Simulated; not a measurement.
# RbCl (Fm-3m): the PBE gap against the k mesh of the density

Aim: see how gap, energy and time of RbCl (Fm-3m) follow the k mesh of the density.

Calculated with an electronic-structure code; DFT, PBE, plane waves, PAW; PAW set soft_1.

Most raw output is cut from this account.

### Step 1. Starting point

The structure is cubic, space group Fm-3m (No. 225). The conventional cell has a = 6.579 Å, b = 6.579 Å, c = 6.579 Å, α = 90.00°, β = 90.00°, γ = 90.00°. Nearest to Rb lie 6 Cl at 3.29 Å. Nearest to Cl lie 6 Rb at 3.29 Å. Farther neighbours and most contacts between anions are not listed.

Structure file:

```cif
data_structure
_symmetry_space_group_name_H-M 'Fm-3m'
_symmetry_Int_Tables_number 225
_cell_length_a 6.5790
_cell_length_b 6.5790
_cell_length_c 6.5790
_cell_angle_alpha 90.000
_cell_angle_beta 90.000
_cell_angle_gamma 90.000
_cell_volume 284.76
loop_
_atom_site_label
_atom_site_type_symbol
_atom_site_symmetry_multiplicity
_atom_site_Wyckoff_symbol
_atom_site_fract_x
_atom_site_fract_y
_atom_site_fract_z
_atom_site_occupancy
Rb1 Rb 4 a 0.00000 0.00000 0.00000 1
Cl1 Cl 4 b 0.50000 0.00000 0.00000 1
```

The cell and positions come from the Crystallography Open Database and are kept as given unless a step says otherwise.

### Step 2. k mesh of the density: 2×2×2

Contents of input.yaml:

```yaml
crystal:
  lattice:
    - [0.0, 3.2895, 3.2895]
    - [3.2895, 0.0, 3.2895]
    - [3.2895, 3.2895, 0.0]
  atoms:
    - { symbol: Rb, position: [0.0, 0.0, 0.0] }
    - { symbol: Cl, position: [0.5, 0.5, 0.5] }
kpoints:
  mp_grid: { grid: [2, 2, 2] }
  band_path:
    path:
      - [0.0, 0.0, 0.0]
      - [0.5, 0.0, 0.5]
      - [0.625, 0.25, 0.625]
      - [0.375, 0.375, 0.75]
      - [0.5, 0.5, 0.5]
      - [0.5, 0.25, 0.75]
    npoints: 1
hamiltonian:
  xc: pbe
  pseudopotentials: { kind: paw, paw: { folder: soft_1 } }
scf:
  occupations: { method: fixed }
  n_extra_bands: 4
output:
  eigenvalues: true
```

Run with:

```
dft run input.yaml --threads 24 --pin off --max-ram 82944MiB --backend cuda --events-out ev --progress --plain --runs-dir out --devices 1 --max-vram 78GiB
```

It took 1.4 s on 1 × NVIDIA GB200 (shared by 2 runs) with 24 threads of Arm Neoverse V2, shared host; peak memory 0.95 GiB.

Numbers from this step:

* gap: 4.977 eV
* valence top at: Γ
* conduction bottom at: Γ
* least direct gap: 4.977 eV

The gap is direct, at Γ.

### Step 3. k mesh of the density: 4×4×4

input.yaml, as its differences from that of step 2:

```diff
@@ -9,3 +9,3 @@
 kpoints:
-  mp_grid: { grid: [2, 2, 2] }
+  mp_grid: { grid: [4, 4, 4] }
   band_path:
```

It took 1.7 s on 1 × NVIDIA GB200 (shared by 2 runs) with 24 threads; peak memory 0.93 GiB; 1.8 s of CPU time.

Numbers from this step:

```
gap                  : 5.004 eV
valence top at       : Γ
conduction bottom at : Γ
least direct gap     : 5.004 eV
```

The gap is 5.004 eV, +0.027 eV from the run before at this level.

### Step 4. k mesh of the density: 6×6×6 (the default)

input.yaml, the sections that differ from step 3:

```yaml
kpoints:
  mp_grid: { grid: [6, 6, 6] }
  band_path:
    path:
      - [[0.0, 0.0, 0.0], [0.5, 0.0, 0.5], [0.625, 0.25, 0.625]]
      - [[0.375, 0.375, 0.75], [0.0, 0.0, 0.0], [0.5, 0.5, 0.5], [0.5, 0.25, 0.75], [0.5, 0.0, 0.5]]
    npoints: 10
scf:
  occupations: { method: fermi_dirac, width: 0.02 }
  n_extra_bands: 4
# crystal, hamiltonian, output: as in step 3
```

Run time: 1.6 s. Hardware: 1 × NVIDIA GB200 (shared by 2 runs) with 24 threads; peak memory 0.98 GiB.

This step gave:

| Item | Value |
| --- | --- |
| gap | 5.004 eV |
| valence top at | Γ |
| conduction bottom at | Γ |
| least direct gap | 5.004 eV |

The gap is 5.004 eV, as in the run before at this level.

### Step 5. k mesh of the density: 10×10×10

input.yaml, the sections that differ from step 4:

```yaml
kpoints:
  mp_grid: { grid: [10, 10, 10] }
  band_path:
    path:
      - [0.0, 0.0, 0.0]
      - [0.5, 0.0, 0.5]
      - [0.625, 0.25, 0.625]
      - [0.375, 0.375, 0.75]
      - [0.5, 0.5, 0.5]
      - [0.5, 0.25, 0.75]
    npoints: 1
scf:
  occupations: { method: fixed }
  n_extra_bands: 4
# crystal, hamiltonian, output: as in step 4
```

Run time: 1.8 s. Hardware: 1 × NVIDIA GB200 (shared by 2 runs) with 24 threads; peak memory 1 GiB.

This step gave:

```
gap                  : 5.004 eV
valence top at       : Γ
conduction bottom at : Γ
least direct gap     : 5.004 eV
```

The gap is 5.004 eV, as in the run before at this level.

### Step 6. The series

Differences are against the last row; a negative gap means that bands overlap, and a run with a band path holds that path's time. Times are wall times on 1 × NVIDIA GB200 (shared by 2 runs) with 24 threads of Arm Neoverse V2, shared host, good to a factor of about two.

| k mesh of the density | gap (eV) | direct gap (eV) | gap error (eV) | energy error (meV/atom) | irreducible k | time |
| --- | --- | --- | --- | --- | --- | --- |
| 2×2×2 | 4.977 | 4.977 | −0.027 | +21.3 | 3 | 1.4 s |
| 4×4×4 | 5.004 | 5.004 | −0.0001 | +0.1 | 8 | 1.7 s |
| 6×6×6 | 5.004 | 5.004 | +0.000 | +0.0 | 16 | 1.6 s |
| 10×10×10 | 5.004 | 5.004 | +0.000 | +0.0 | 47 | 1.8 s |

### Step 7. Results

- 2×2×2: 4.977 eV
- 4×4×4: 5.004 eV
- 6×6×6: 5.004 eV
- 10×10×10: 5.004 eV

In words: The gap holds to 0.02 eV from 4×4×4 on. At 2×2×2 the gap is off by −0.027 eV and the energy by +21 meV/atom. The gap is read over the mesh and added points near the edges, so meshes differ mainly through the density and, for a hybrid, the exchange operator.

[Paths, hosts, dates, memory and timing lines, banners, echoed tables and standing remarks are left out of the program output.]

[Logs are printed without paths, hosts, clocks, repeated set-up lines and the standing remarks that a program may print on its own settings, such as how far it seeks lower states.]

[Runs of the session that timed out or met a known fault of the program may be left out.]

[Cells called generated may have been cut or substituted from an entry of the Crystallography Open Database or the Materials Project.]

[Hosts, paths, dates, database ids (printed as entryN), source tags and the programs' standing remarks are cut or masked in the printed files.]
